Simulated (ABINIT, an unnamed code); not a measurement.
## CsI (Pm-3m): one start, several treatments of the self-energy

Aim: compare treatments of exchange, screening and correlation for the gap of CsI (Pm-3m).

Program: ABINIT 10.8.3. Level of theory: PBE and many-body steps on it, plane waves. Results are calculated unless marked as measured.

## 1. Starting point

Symmetry: Pm-3m, No. 221, cubic system. Conventional cell: a = 4.567 Å, b = 4.567 Å, c = 4.567 Å, α = 90.00°, β = 90.00°, γ = 90.00°. Nearest to Cs lie 8 I at 3.95 Å. Nearest to I lie 8 Cs at 3.95 Å. Farther neighbours and most contacts between anions are not listed.

The cell and positions come from the Crystallography Open Database and are kept as given unless a step says otherwise. Spin-orbit coupling is left out unless a step names it.

## 2. Empty states on the mesh, 4×4×4 mesh, 578 bands

This step: ABINIT 10.8.3; DFT, PBE, plane waves, norm-conserving pseudopotentials.

The sums over transitions need many empty states on a uniform mesh; this step solves for them.

The input, run.abi:

```
acell 3*1.0 Angstrom
rprim 
  4.566700000000 0.000000000000 0.000000000000
  0.000000000000 4.566700000000 0.000000000000
  0.000000000000 0.000000000000 4.566700000000
ntypat 2
znucl 55 53
natom 2
typat 1 2
xred 
  0.000000000000 0.000000000000 0.000000000000
  0.500000000000 0.500000000000 0.500000000000
pp_dirpath "pseudos"
pseudos "Cs.upf, I.upf"
ecut 31
ngkpt 4 4 4
nshiftk 1
shiftk 0 0 0
kptopt 1
chksymbreak 0
iscf -2
irdden 1
istwfk *1
nband 578
nbdbuf 52
tolwfr 1e-09
nstep 60
prtvol 0
indata_prefix "in"
outdata_prefix "out"
tmpdata_prefix "tmp"
```

Run with:

```sh
OMP_NUM_THREADS=1 mpirun -n 4 abinit run.abi > log
```

Numbers of over 12 decimals in the logs are rounded to 6 here.

Output:

```text
.Version 10.8.3 of ABINIT. v10.8.2 released Aug 2026.

 Symmetries : space group Pm -3 m (#221); Bravais cP (primitive cubic)
[... echo of the input left out ...]
== DATASET  1 ==================================================================
-   mpi_nproc: 4, omp_nthreads: 1 (-1 if OMP is not activated)

--- !DatasetInfo
iteration_state: {dtset: 1, }
dimensions: {natom: 2, nkpt: 10, mband: 578, nsppol: 1, nspinor: 1, nspden: 1, mpw: 5400, }
cutoff_energies: {ecut:  31.0, pawecutdg:  -1.0, }
[...]
6.66488    6.66488    6.68612    6.68612    6.68616    6.72600    6.74883    6.74923
   6.75013    6.75650    6.75697    6.75849    6.75982    6.76420    6.77523    6.77687
   6.77807    6.78711
 prteigrs : prtvol=0 or 1, do not print more k-points.

== END DATASET(S) ==============================================================
================================================================================

 -outvars: echo values of variables after computation  --------
            nband         578
             nkpt          10
          spgroup         221
 [... the other variables as echoed above ...]

 Calculation completed.
```

The job ended after 14 min (4 MPI ranks of Arm Neoverse V1, shared host; peak memory 0.8 GiB).

Numbers from this step:

| Quantity | Value |
| --- | --- |
| gap | 3.883 eV |
| k of the valence top | 0.5, 0.5, 0 |
| k of the conduction bottom | 0, 0, 0 |
| least direct gap | 3.969 eV |
| k points computed | 10 |
| lowest point of the top converged band, above the valence top | 170.3732 eV |

On this mesh the gap is 3.883 eV.

The density comes from a self-consistent run that is not shown.

## 3. Screening, 4×4×4 mesh, 219 bands, screening to 212.2 eV

The RPA dielectric matrix is built and inverted for each q.

This step: RPA screening on PBE, plane waves, norm-conserving pseudopotentials.

Changes to run.abi since step 2:

```diff
@@ -20,10 +20,11 @@
 chksymbreak 0
-iscf -2
-irdden 1
 istwfk *1
-nband 578
-nbdbuf 52
-tolwfr 1e-09
-nstep 60
-prtvol 0
+occopt 1
+irdwfk 1
+optdriver 3
+nband 219
+ecuteps 7.8
+inclvkb 2
+awtr 1
+symchi 1
 indata_prefix "in"
```

Output:

```text
.Version 10.8.3 of ABINIT. v10.8.2 released Aug 2026.

 Symmetries : space group Pm -3 m (#221); Bravais cP (primitive cubic)
[... echo of the input left out ...]
== DATASET  1 ==================================================================
-   mpi_nproc: 4, omp_nthreads: 1 (-1 if OMP is not activated)

--- !DatasetInfo
iteration_state: {dtset: 1, }
dimensions: {natom: 2, nkpt: 10, mband: 219, nsppol: 1, nspinor: 1, nspden: 1, mpw: 5400, }
cutoff_energies: {ecut:  31.0, pawecutdg:  -1.0, }
electrons: {nelect:   1.60000000E+01, charge:   0.00000000E+00, occopt:   1.00000000E+00, tsmear:   1.00000000E-02, }

 SCREENING: Calculation of the susceptibility and dielectric matrices

 Based on a program developped by R.W. Godby, V. Olevano, G. Onida, and L. Reining.
 Incorporated in ABINIT by V. Olevano, G.-M. Rignanese, and M. Torrent.
.Using double precision arithmetic ; gwpc =  8

[... cell and pseudopotentials left out ...]
--------------------------------------------------------------------------------

 ==== K-mesh for the wavefunctions ====
 Number of points in the irreducible wedge :    10
[... list of points left out ...]
 Together with 48 symmetry operations and time-reversal symmetry
 yields    64 points in the full Brillouin Zone.

 ==== Q-mesh for the screening function ====
 Number of points in the irreducible wedge :    10
[... list of points left out ...]
 Together with 48 symmetry operations and time-reversal symmetry
 yields    64 points in the full Brillouin Zone.

 setmesh: FFT mesh size selected  =    36x   36x   36
          total number of points  =        46656

 vcoul_init : cutoff-mode = AUXILIARY_FUNCTION
 q-points for optical limit:   1
     1)      0.000010    0.000020    0.000030

- screening: taking advantage of time-reversal symmetry
- Maximum band index for partially occupied states nbvw = 8
- Remaining bands to be divided among processors   nbcw = 211
- Number of bands treated by each node ~52

 Number of electrons calculated from density =   16.0000; Expected =   16.0000
 average of density, n =  0.024895
 r_s =    2.1245
 omega_plasma =   15.2200 [eV]

 calculating chi0 at frequencies [eV] :
  1    0.000000E+00    0.000000E+00
  2    0.000000E+00    1.521996E+01

--------------------------------------------------------------------------------
  q-point number  1        q = ( 0.000000, 0.000000, 0.000000) [r.l.u.]
--------------------------------------------------------------------------------
[... chi0 elements left out ...]
 For q-point:  0.000010 0.000020 0.000030
  dielectric constant =   3.1232
  dielectric constant without local fields =   3.8027

  Average fulfillment of the sum rule on Im[epsilon] for q-point    1 :     98.23  [%]
[... wings left out ...]
  q-point number  2        q = ( 0.250000, 0.000000, 0.000000) [r.l.u.]
--------------------------------------------------------------------------------
[... chi0 elements left out ...]
  Average fulfillment of the sum rule on Im[epsilon] for q-point    2 :    106.32  [%]

 [... 8 further q-points ...]
```

Wall time 4 min (4 MPI ranks); peak memory 2.5 GiB.

This step gave:

* ε∞ with local fields, on this mesh, along the program's q direction: 3.123
* the same without local fields: 3.803
* plasma frequency: 15.22 eV
* plane waves in the screening matrix: 691

Local fields lower ε∞ by 18 %.

## 4. G0W0, Godby-Needs plasmon pole

The self-energy is evaluated for the states that the input lists, and the levels follow from it, in one-shot runs by the linearised quasiparticle equation.

This step: G0W0 on PBE, plane waves, norm-conserving pseudopotentials.

Changes to run.abi since step 3:

```diff
@@ -23,8 +23,17 @@
 irdwfk 1
-optdriver 3
+optdriver 4
 nband 219
+gwcalctyp 0
+ecutsigx 31
+symsigma 1
+nkptgw 2
+kptgw 
+  0.5000000000 0.5000000000 0.0000000000
+  0.0000000000 0.0000000000 0.0000000000
+bdgw 
+  6 10
+  6 11
 ecuteps 7.8
-inclvkb 2
-awtr 1
-symchi 1
+irdscr 1
+ppmodel 1
 indata_prefix "in"
```

Output:

```text
.Version 10.8.3 of ABINIT. v10.8.2 released Aug 2026.

 Symmetries : space group Pm -3 m (#221); Bravais cP (primitive cubic)
[... echo of the input left out ...]
== DATASET  1 ==================================================================
-   mpi_nproc: 4, omp_nthreads: 1 (-1 if OMP is not activated)

--- !DatasetInfo
iteration_state: {dtset: 1, }
dimensions: {natom: 2, nkpt: 10, mband: 219, nsppol: 1, nspinor: 1, nspden: 1, mpw: 5400, }
cutoff_energies: {ecut:  31.0, pawecutdg:  -1.0, }
electrons: {nelect:   1.60000000E+01, charge:   0.00000000E+00, occopt:   1.00000000E+00, tsmear:   1.00000000E-02, }

 SIGMA: Calculation of the GW corrections

 Based on a program developped by R.W. Godby, V. Olevano, G. Onida, and L. Reining.
 Incorporated in ABINIT by V. Olevano, G.-M. Rignanese, and M. Torrent.
.Using double precision arithmetic ; gwpc =  8

[... cell and pseudopotentials left out ...]
--------------------------------------------------------------------------------

 ==== K-mesh for the wavefunctions ====
 Number of points in the irreducible wedge :    10
[... list of points left out ...]
 Together with 48 symmetry operations and time-reversal symmetry
 yields    64 points in the full Brillouin Zone.

 ==== Q-mesh for screening function ====
 Number of points in the irreducible wedge :    10
[... list of points left out ...]
 Together with 48 symmetry operations and time-reversal symmetry
 yields    64 points in the full Brillouin Zone.

 vcoul_init : cutoff-mode = AUXILIARY_FUNCTION
 q-points for optical limit:   1
     1)      0.000010    0.000020    0.000030
 setmesh: FFT mesh size selected  =    45x   45x   45
          total number of points  =        91125

 Number of electrons calculated from density =   16.0000; Expected =   16.0000
 average of density, n =  0.024895
 r_s =    2.1245
 omega_plasma =   15.2200 [eV]

 === KS Band Gaps ===
  >>>> For spin  1
   Minimum direct gap =   3.9685 [eV], located at k-point      :   0.0000  0.0000  0.0000
   Fundamental gap    =   3.8826 [eV], Top of valence bands at :   0.5000  0.5000  0.0000
                                       Bottom of conduction at :   0.0000  0.0000  0.0000
 SIGMA fundamental parameters:
 PLASMON POLE MODEL  1
 number of plane-waves for SigmaX                 5257
 number of plane-waves for SigmaC and W            691
 number of plane-waves for wavefunctions          5257
 number of bands                                   219
 number of independent spin polarizations            1
 number of spinorial components                      1
 number of k-points in IBZ                          10
 number of q-points in IBZ                          10
 number of symmetry operations                      48
 number of k-points in BZ                           64
 number of q-points in BZ                           64
 number of frequencies for dSigma/dE                 9
 frequency step for dSigma/dE [eV]                0.25
 number of omega for Sigma on real axis              0
 max omega for Sigma on real axis  [eV]           0.00
 zcut for avoiding poles [eV]                     0.10

 EPSILON^-1 parameters (SCR file):
 dimension of the eps^-1 matrix on file            691
 dimension of the eps^-1 matrix used               691
 number of plane-waves for wavefunctions          5257
 number of bands                                   219
 number of q-points in IBZ                          10
 number of frequencies                               2
 number of real frequencies                          1
 number of imag frequencies                          1

 matrix elements of self-energy operator (all in [eV])

 Perturbative Calculation

--- !SelfEnergy_ee
iteration_state: {dtset: 1, }
kpoint     : [   0.500,    0.500,    0.000, ]
spin       : 1
KS_gap     :    4.255
QP_gap     :    6.080
Delta_QP_KS:    1.825
data: !SigmaeeData |
     Band     E0 <VxcDFT>   SigX SigC(E0)      Z dSigC/dE  Sig(E)    E-E0       E
        6   0.521 -10.693 -14.016   1.471   0.796  -0.256 -12.167  -1.475  -0.954
        7   0.521 -10.693 -14.016   1.471   0.796  -0.256 -12.167  -1.475  -0.954
        8   1.377 -11.175 -14.175   1.299   0.800  -0.249 -12.536  -1.361   0.016
        9   5.632  -6.875  -3.183  -3.141   0.841  -0.189  -6.411   0.464   6.095
       10   6.310  -7.494  -3.617  -3.178   0.838  -0.193  -6.909   0.586   6.896

--- !SelfEnergy_ee
iteration_state: {dtset: 1, }
kpoint     : [   0.000,    0.000,    0.000, ]
spin       : 1
KS_gap     :    3.968
QP_gap     :    5.769
Delta_QP_KS:    1.801
data: !SigmaeeData |
     Band     E0 <VxcDFT>   SigX SigC(E0)      Z dSigC/dE  Sig(E)    E-E0       E
        6   1.291 -11.162 -14.184   1.307   0.801  -0.249 -12.535  -1.373  -0.083
        7   1.291 -11.162 -14.184   1.307   0.801  -0.249 -12.535  -1.373  -0.083
        8   1.291 -11.162 -14.184   1.307   0.801  -0.249 -12.535  -1.373  -0.083
        9   5.259  -6.867  -3.168  -3.193   0.844  -0.185  -6.440   0.427   5.687
       10   5.570  -6.929  -3.251  -3.095   0.840  -0.191  -6.439   0.490   6.060
       11   5.570  -6.929  -3.251  -3.095   0.840  -0.191  -6.439   0.490   6.060

== END DATASET(S) ==============================================================
================================================================================

 -outvars: echo values of variables after computation  --------
           etotal      0.0000000000E+00
            nband         219
             nkpt          10
          spgroup         221
 [... the other variables as echoed above ...]

 Calculation completed.
```

It took 3 min on 4 MPI ranks; peak memory 3.4 GiB.

Numbers from this step:

```yaml
g0w0_gap_on_the_points_computed: 5.671 eV
starting_gap_on_the_mesh: 3.883 eV
k_of_the_valence_top: 0.5, 0.5, 0
k_of_the_conduction_bottom: 0, 0, 0
z_at_the_valence_top: 0.8
z_at_the_conduction_bottom: 0.844
least_direct_g0w0_gap_on_the_computed_points: 5.770 eV
```

The gap on the mesh goes from 3.88 eV to 5.67 eV, a correction of +1.79 eV.

## 5. G0W0, von der Linden-Horsch plasmon pole

Changes to run.abi since step 4:

```diff
@@ -37,3 +37,3 @@
 irdscr 1
-ppmodel 1
+ppmodel 3
 indata_prefix "in"
```

Output:

```text
.Version 10.8.3 of ABINIT. v10.8.2 released Aug 2026.

 Symmetries : space group Pm -3 m (#221); Bravais cP (primitive cubic)
[... echo of the input left out ...]
== DATASET  1 ==================================================================
-   mpi_nproc: 4, omp_nthreads: 1 (-1 if OMP is not activated)

--- !DatasetInfo
iteration_state: {dtset: 1, }
dimensions: {natom: 2, nkpt: 10, mband: 219, nsppol: 1, nspinor: 1, nspden: 1, mpw: 5400, }
cutoff_energies: {ecut:  31.0, pawecutdg:  -1.0, }
electrons: {nelect:   1.60000000E+01, charge:   0.00000000E+00, occopt:   1.00000000E+00, tsmear:   1.00000000E-02, }

 SIGMA: Calculation of the GW corrections

 Based on a program developped by R.W. Godby, V. Olevano, G. Onida, and L. Reining.
 Incorporated in ABINIT by V. Olevano, G.-M. Rignanese, and M. Torrent.
.Using double precision arithmetic ; gwpc =  8

[... cell and pseudopotentials left out ...]
--------------------------------------------------------------------------------

 ==== K-mesh for the wavefunctions ====
 Number of points in the irreducible wedge :    10
[... list of points left out ...]
 Together with 48 symmetry operations and time-reversal symmetry
 yields    64 points in the full Brillouin Zone.

 ==== Q-mesh for screening function ====
 Number of points in the irreducible wedge :    10
[... list of points left out ...]
 Together with 48 symmetry operations and time-reversal symmetry
 yields    64 points in the full Brillouin Zone.

 vcoul_init : cutoff-mode = AUXILIARY_FUNCTION
 q-points for optical limit:   1
     1)      0.000010    0.000020    0.000030
 setmesh: FFT mesh size selected  =    45x   45x   45
          total number of points  =        91125

 Number of electrons calculated from density =   16.0000; Expected =   16.0000
[...]
number of omega for Sigma on real axis              0
 max omega for Sigma on real axis  [eV]           0.00
 zcut for avoiding poles [eV]                     0.10

 EPSILON^-1 parameters (SCR file):
 dimension of the eps^-1 matrix on file            691
 dimension of the eps^-1 matrix used               691
 number of plane-waves for wavefunctions          5257
 number of bands                                   219
 number of q-points in IBZ                          10
 number of frequencies                               2
 number of real frequencies                          1
 number of imag frequencies                          1

 matrix elements of self-energy operator (all in [eV])

 Perturbative Calculation

--- !SelfEnergy_ee
iteration_state: {dtset: 1, }
kpoint     : [   0.500,    0.500,    0.000, ]
spin       : 1
KS_gap     :    4.255
QP_gap     :    6.172
Delta_QP_KS:    1.916
data: !SigmaeeData |
     Band     E0 <VxcDFT>   SigX SigC(E0)      Z dSigC/dE  Sig(E)    E-E0       E
        6   0.521 -10.693 -14.016   1.119   0.842  -0.187 -12.549  -1.856  -1.336
        7   0.521 -10.693 -14.016   1.119   0.842  -0.187 -12.549  -1.856  -1.336
        8   1.377 -11.175 -14.175   0.982   0.841  -0.189 -12.873  -1.698  -0.321
[...]
--- !SelfEnergy_ee
iteration_state: {dtset: 1, }
kpoint     : [   0.000,    0.000,    0.000, ]
spin       : 1
KS_gap     :    3.968
QP_gap     :    5.869
Delta_QP_KS:    1.901
data: !SigmaeeData |
     Band     E0 <VxcDFT>   SigX SigC(E0)      Z dSigC/dE  Sig(E)    E-E0       E
[...]
10   5.570  -6.929  -3.251  -3.408   0.873  -0.145  -6.693   0.236   5.807
       11   5.570  -6.929  -3.251  -3.408   0.873  -0.145  -6.693   0.236   5.807

== END DATASET(S) ==============================================================
================================================================================

 -outvars: echo values of variables after computation  --------
           etotal      0.0000000000E+00
            nband         219
             nkpt          10
          spgroup         221
 [... the other variables as echoed above ...]

 Calculation completed.
```

It took 83 s on 4 MPI ranks; peak memory 2.9 GiB.

Numbers from this step:

```yaml
g0w0_gap_on_the_points_computed: 5.769 eV
starting_gap_on_the_mesh: 3.883 eV
k_of_the_valence_top: 0.5, 0.5, 0
k_of_the_conduction_bottom: 0, 0, 0
z_at_the_valence_top: 0.841
z_at_the_conduction_bottom: 0.875
least_direct_g0w0_gap_on_the_computed_points: 5.87 eV
```

Against G0W0 in ABINIT (4×4×4 mesh, 219 bands, screening to 212.2 eV, Godby-Needs plasmon pole), the gap moves by +0.098 eV.

## 6. G0W0, Hybertsen-Louie plasmon pole

Changes to run.abi since step 5:

```diff
@@ -37,3 +37,3 @@
 irdscr 1
-ppmodel 3
+ppmodel 2
 indata_prefix "in"
```

Output:

```text
.Version 10.8.3 of ABINIT. v10.8.2 released Aug 2026.

 Symmetries : space group Pm -3 m (#221); Bravais cP (primitive cubic)
[... echo of the input left out ...]
== DATASET  1 ==================================================================
-   mpi_nproc: 4, omp_nthreads: 1 (-1 if OMP is not activated)

--- !DatasetInfo
iteration_state: {dtset: 1, }
dimensions: {natom: 2, nkpt: 10, mband: 219, nsppol: 1, nspinor: 1, nspden: 1, mpw: 5400, }
cutoff_energies: {ecut:  31.0, pawecutdg:  -1.0, }
[...]
Band     E0 <VxcDFT>   SigX SigC(E0)      Z dSigC/dE  Sig(E)    E-E0       E
[...]
10   5.570  -6.929  -3.251  -3.295   0.856  -0.168  -6.601   0.328   5.898
       11   5.570  -6.929  -3.251  -3.295   0.856  -0.168  -6.601   0.328   5.898

== END DATASET(S) ==============================================================
================================================================================

 -outvars: echo values of variables after computation  --------
           etotal      0.0000000000E+00
            nband         219
             nkpt          10
          spgroup         221
 [... the other variables as echoed above ...]

 Calculation completed.
```

It took 2.9 min on 4 MPI ranks; peak memory 3.2 GiB; 12 min of CPU time.

This step gave:

- G0W0 gap on the points computed: 5.796 eV
- starting gap on the mesh: 3.883 eV
- k of the valence top: 0.5, 0.5, 0
- k of the conduction bottom: 0, 0, 0
- least direct G0W0 gap on the computed points: 5.893 eV

Against G0W0 in ABINIT (4×4×4 mesh, 219 bands, screening to 212.2 eV, Godby-Needs plasmon pole), the gap moves by +0.125 eV.

(Continued in part 2 of 2.)

[Paths, hosts, dates, memory and timing lines, banners, echoed tables and standing remarks are left out of the program output.]

[Logs are printed without paths, hosts, clocks, repeated set-up lines and the standing remarks that a program may print on its own settings, such as how far it seeks lower states.]

[Runs of the session that timed out or met a known fault of the program may be left out.]

[Hosts, paths, dates, database ids (printed as entryN), source tags and the programs' standing remarks are cut or masked in the printed files.]

[G0W0 gaps are taken among the corrected bands and points alone; a level outside them can change the order at an edge.]

[Where the unnamed code stands beside ABINIT at settings called matched, ABINIT's density can come from a denser mesh and the files from another edition; pairs whose starting gaps differed by over 0.03 eV were left out, so agreement reads better than it is.]
